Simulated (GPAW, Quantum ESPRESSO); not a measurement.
# Near-edge structure at the Zn K edge of ZnO (zincite, P6_3mc), part 3 of 3

Do two independent programs agree on the Zn K edge of ZnO (zincite, P6_3mc)? The same cell and functional are run with XSpectra and with GPAW.

Quantum ESPRESSO 7.5 and GPAW 26.7.0; core-hole supercells, plane-wave PAW LDA.

So far. Step 14 (Spectrum with FCH, Zn atom 1 (GPAW)): The hole costs E(hole) − E(ground) = 9666.18 eV, and the lowest empty level of the hole cell on the spectrum's mesh lies at 4.08 eV, which puts the zero at 9670.26 eV. With the free-atom term of -30.82 eV for this edge, the photon energy is 9639.44 eV. Step 15 (Excitation energy, Zn atom 1 (GPAW)): The total-energy difference is 9672.14 eV. With the free-atom term of -30.82 eV for this edge, the photon energy is 9641.32 eV.

## 16. The two programs side by side

The line shapes differ (Lorentzian half width 0.83 eV up to 4 eV, rising linearly to 1.75 eV at 25 eV (not a setting of the program: the run's 0.4 eV curve was folded afterwards with a further Lorentzian), against Gaussian full width 1.67 eV up to 4 eV, rising linearly to 3.5 eV at 25 eV), so both get a further Gaussian of 1.5 eV full width before they are compared; the Lorentzian tails remain.

| E (eV) | XSpectra | GPAW |
| --- | --- | --- |
| -2.00 | 0.07 | 0.00 |
| -1.25 | 0.08 | 0.00 |
| -0.50 | 0.09 | 0.00 |
| 0.25 | 0.11 | 0.00 |
| 1.00 | 0.14 | 0.01 |
| 1.75 | 0.18 | 0.04 |
| 2.50 | 0.25 | 0.09 |
| 3.25 | 0.38 | 0.23 |
| 4.00 | 0.56 | 0.46 |
| 4.75 | 0.75 | 0.73 |
| 5.50 | 0.93 | 0.96 |
| 6.25 | 1.08 | 1.14 |
| 7.00 | 1.21 | 1.27 |
| 7.75 | 1.32 | 1.38 |
| 8.50 | 1.41 | 1.48 |
| 9.25 | 1.53 | 1.67 |
| 10.00 | 1.69 | 1.92 |
| 10.75 | 1.80 | 2.13 |
| 11.50 | 1.79 | 2.12 |
| 12.25 | 1.62 | 1.85 |
| 13.00 | 1.39 | 1.48 |
| 13.75 | 1.23 | 1.21 |
| 14.50 | 1.11 | 1.02 |
| 15.25 | 0.99 | 0.87 |
| 16.00 | 0.89 | 0.73 |
| 16.75 | 0.84 | 0.65 |
| 17.50 | 0.84 | 0.66 |
| 18.25 | 0.88 | 0.74 |
| 19.00 | 0.96 | 0.88 |
| 19.75 | 1.04 | 1.03 |
| 20.50 | 1.10 | 1.13 |
| 21.25 | 1.13 | 1.17 |
| 22.00 | 1.11 | 1.15 |
| 22.75 | 1.08 | 1.09 |
| 23.50 | 1.04 | 1.02 |
| 24.25 | 1.01 | 0.96 |
| 25.00 | 0.97 | 0.91 |
| 25.75 | 0.93 | 0.86 |
| 26.50 | 0.90 | 0.82 |
| 27.25 | 0.88 | 0.80 |
| 28.00 | 0.88 | 0.79 |
| 28.75 | 0.88 | 0.79 |
| 29.50 | 0.88 | 0.79 |
| 30.25 | 0.87 | 0.78 |
| 31.00 | 0.84 | 0.75 |
| 31.75 | 0.80 | 0.71 |

|  | XSpectra | GPAW |
| --- | --- | --- |
| k mesh of the spectrum | 4×4×4 | 5×5×5 |
| cutoff (eV) | 844 | 500 |
| highest intensity below 24 eV after the common broadening, eV (height) | 11.1 (1.82) | 11.2 (2.16) |
| zero, corrected photon energy (eV) | 9644.3 | 9639.4 |
| core time, hole field and spectrum | 17 min | – |

## 17. With and without the hole

XSpectra's curves. Both curves are counted from their own zero, so only the shift of weight within the empty states shows.

| E (eV) | no hole | FCH |
| --- | --- | --- |
| -2.0 | 0.06 | 0.07 |
| -1.0 | 0.07 | 0.08 |
| 0.0 | 0.08 | 0.10 |
| 1.0 | 0.11 | 0.13 |
| 2.0 | 0.15 | 0.19 |
| 3.0 | 0.22 | 0.30 |
| 4.0 | 0.32 | 0.55 |
| 5.0 | 0.46 | 0.83 |
| 6.0 | 0.55 | 1.05 |
| 7.0 | 0.70 | 1.22 |
| 8.0 | 0.84 | 1.35 |
| 9.0 | 1.02 | 1.46 |
| 10.0 | 1.35 | 1.70 |
| 11.0 | 1.64 | 1.87 |
| 12.0 | 1.96 | 1.74 |
| 13.0 | 2.06 | 1.35 |
| 14.0 | 1.80 | 1.18 |
| 15.0 | 1.56 | 1.03 |
| 16.0 | 1.27 | 0.87 |
| 17.0 | 1.13 | 0.82 |
| 18.0 | 1.09 | 0.84 |
| 19.0 | 1.12 | 0.96 |
| 20.0 | 1.25 | 1.08 |
| 21.0 | 1.37 | 1.14 |
| 22.0 | 1.42 | 1.12 |
| 23.0 | 1.37 | 1.06 |
| 24.0 | 1.37 | 1.02 |
| 25.0 | 1.42 | 0.97 |
| 26.0 | 1.39 | 0.92 |
| 27.0 | 1.34 | 0.88 |
| 28.0 | 1.30 | 0.87 |
| 29.0 | 1.27 | 0.88 |
| 30.0 | 1.23 | 0.88 |
| 31.0 | 1.23 | 0.85 |
| 32.0 | 1.19 | 0.79 |

With each curve scaled to its own mean, the area from −2 to 6 eV with the hole is 2.7 against 1.7, and the centre of weight from −1 to 20 eV moves by -1.3 eV: the hole pulls the absorber's empty states down.

## 18. Against the measurement

Features are paired by their description (first, strongest, rising edge, steepest rise) or, failing that, by nearness after a common offset; their character isn't checked. The paper's energy calibration isn't stated.

XSpectra LDA (Lorentzian half width 0.83 eV up to 4 eV, rising linearly to 1.75 eV at 25 eV (not a setting of the program: the run's 0.4 eV curve was folded afterwards with a further Lorentzian)):

| measured feature | measured (eV) | computed feature | computed (eV) | difference (eV) |
| --- | --- | --- | --- | --- |
| Zn K-edge, absorption maximum (white line) of the equilibrium XANES spectrum | 9669 | strongest maximum | 9655.7 | -13.3 |

GPAW LDA (Gaussian full width 1.67 eV up to 4 eV, rising linearly to 3.5 eV at 25 eV):

| measured feature | measured (eV) | computed feature | computed (eV) | difference (eV) |
| --- | --- | --- | --- | --- |
| Zn K-edge, absorption maximum (white line) of the equilibrium XANES spectrum | 9669 | strongest maximum | 9650.6 | -18.4 |

## 19. Runs not followed above

These runs aren't followed: redraws of a spectrum that repeat one shown, runs with a planted fault or a state judged unsound, or a program's part that gave no sound spectrum.

| program | step | status | elapsed |
| --- | --- | --- | --- |
| Quantum ESPRESSO | no core hole, redrawn | converged | 4.5 s |
| Quantum ESPRESSO | spectrum with FCH, redrawn | converged | 3.4 s |

## 20. Results

| Quantity | Value |
| --- | --- |
| absorber and edge | Zn K, atom 1 of the ground-state input (counted from 1) |
| surroundings | 4 O at 1.97 Å (tetrahedral, site symmetry 3m) |
| highest intensity below 24 eV (XSpectra, narrow line) | 11.4 eV above the zero, height 1.90 |
| photon energy of the zero, with the added terms | 9644.3 eV (raw 9675.1 eV; LDA puts this hole about 19 eV below PBE, itself good to a few eV) |

XSpectra LDA lies 13.3 eV below the measured energy; the functional alone would put it 19 eV low, so against PBE it would lie 6 eV above. GPAW LDA lies 18.4 eV below the measured energy, of which about 19 eV is this functional's underpricing of the hole against PBE in the free atom. Energy scales of different experiments differ by up to about 1 eV. The two programs agree on the overall shape: 14 % r.m.s. remains over the first 14 eV after a relative shift of 0.0 eV, and their photon-energy zeros differ by 4.8 eV. What differs may come from the PAW partial waves, meshes, cutoffs and line shapes. An offset of the zeros of this size is more than meshes or line shapes can give; the atomic core treatment of the two data sets is the likely place. In XSpectra the Zn K edge of atom 1, with 4 O at 1.97 Å (tetrahedral, site symmetry 3m), has its highest intensity of the first 24 eV at 11.4 eV above the zero, near 9656 eV in photon energy (LDA puts this hole about 19 eV below PBE, itself good to a few eV), 1.9 times the mean level of the first 20 eV (Lorentzian half width 0.83 eV up to 4 eV, rising linearly to 1.75 eV at 25 eV (not a setting of the program: the run's 0.4 eV curve was folded afterwards with a further Lorentzian)). In XSpectra: With each curve scaled to its own mean, the area from −2 to 6 eV with the hole is 2.7 against 1.7, and the centre of weight from −1 to 20 eV moves by -1.3 eV: the hole pulls the absorber's empty states down. In GPAW: With each curve scaled to its own mean, the area from −2 to 6 eV with the hole is 2.0 against 1.0, and the centre of weight from −1 to 20 eV moves by -1.4 eV: the hole pulls the absorber's empty states down. The quadrupole part peaks at 21.0 eV with 0.2 % of the dipole spectrum's mean level. In XSpectra the neutral-cell energy lies +1.9 eV from the charged-cell zero, a gap made of the charged-cell error and of where the added electron settles. In GPAW the neutral-cell energy lies +1.9 eV from the charged-cell zero, a gap made of the charged-cell error and of where the added electron settles. In XSpectra, at the Zn K edge of atom 1 polarisation matters most near 11.5 eV, where the curves differ by 1.1 on this scale. The holes are only 5.6 Å apart, so the shape is probably not converged with cell size; no larger cell was run here. The structure is a published determination, not relaxed.

Wall times in the study that this comes from, which may hold more runs than are used here (LDA, ZnO), on shared hosts:

| program | run | atoms | k-mesh | cutoff | spectrum's k-mesh | empty bands | core hole | hardware | wall time |
| --- | --- | --- | --- | --- | --- | --- | --- | --- | --- |
| Quantum ESPRESSO's pw.x | SCF | 4 | 9×9×5 | 62 Ry | – | – | – | 4 MPI ranks of Intel Xeon 6975P-C (Granite Rapids) | 15 s |
| Quantum ESPRESSO's xspectra.x | absorption spectrum | 4 | 6×6×4 | 62 Ry | – | – | – | 4 MPI ranks of Intel Xeon 6975P-C (Granite Rapids) | 31 s |
| Quantum ESPRESSO's xspectra.x | a stored spectrum broadened anew | 4 | 6×6×4 | 62 Ry | – | – | – | 1 thread of Intel Xeon 6975P-C (Granite Rapids) | 4.5 s |
| Quantum ESPRESSO's pw.x | SCF | 12 | 4×4×4 | 62 Ry | – | – | FCH | 4 MPI ranks of Intel Xeon 6975P-C (Granite Rapids) | 1.8 min |
| Quantum ESPRESSO's xspectra.x | absorption spectrum | 12 | 4×4×4 | 62 Ry | – | – | FCH | 4 MPI ranks of Intel Xeon 6975P-C (Granite Rapids) | 2.5 min |
| Quantum ESPRESSO's xspectra.x | a stored spectrum broadened anew | 12 | 4×4×4 | 62 Ry | – | – | FCH | 1 thread of Intel Xeon 6975P-C (Granite Rapids) | 3.4 s |

Each time is that of one step. Some steps read the files of earlier runs, which need not all be listed here.

[Hosts, paths, dates, database ids (printed as entryN), source tags and the programs' standing remarks are cut or masked in the printed files.]

[Lists of maxima count a maximum above −3 eV only where it reaches 4 % of the highest in the window and stands out from its surroundings by 2 % of it (1.5 % where it reaches 55 %); shoulders and weaker maxima are passed over, and of the rest the first, up to two pre-edge ones and the few strongest are named.]
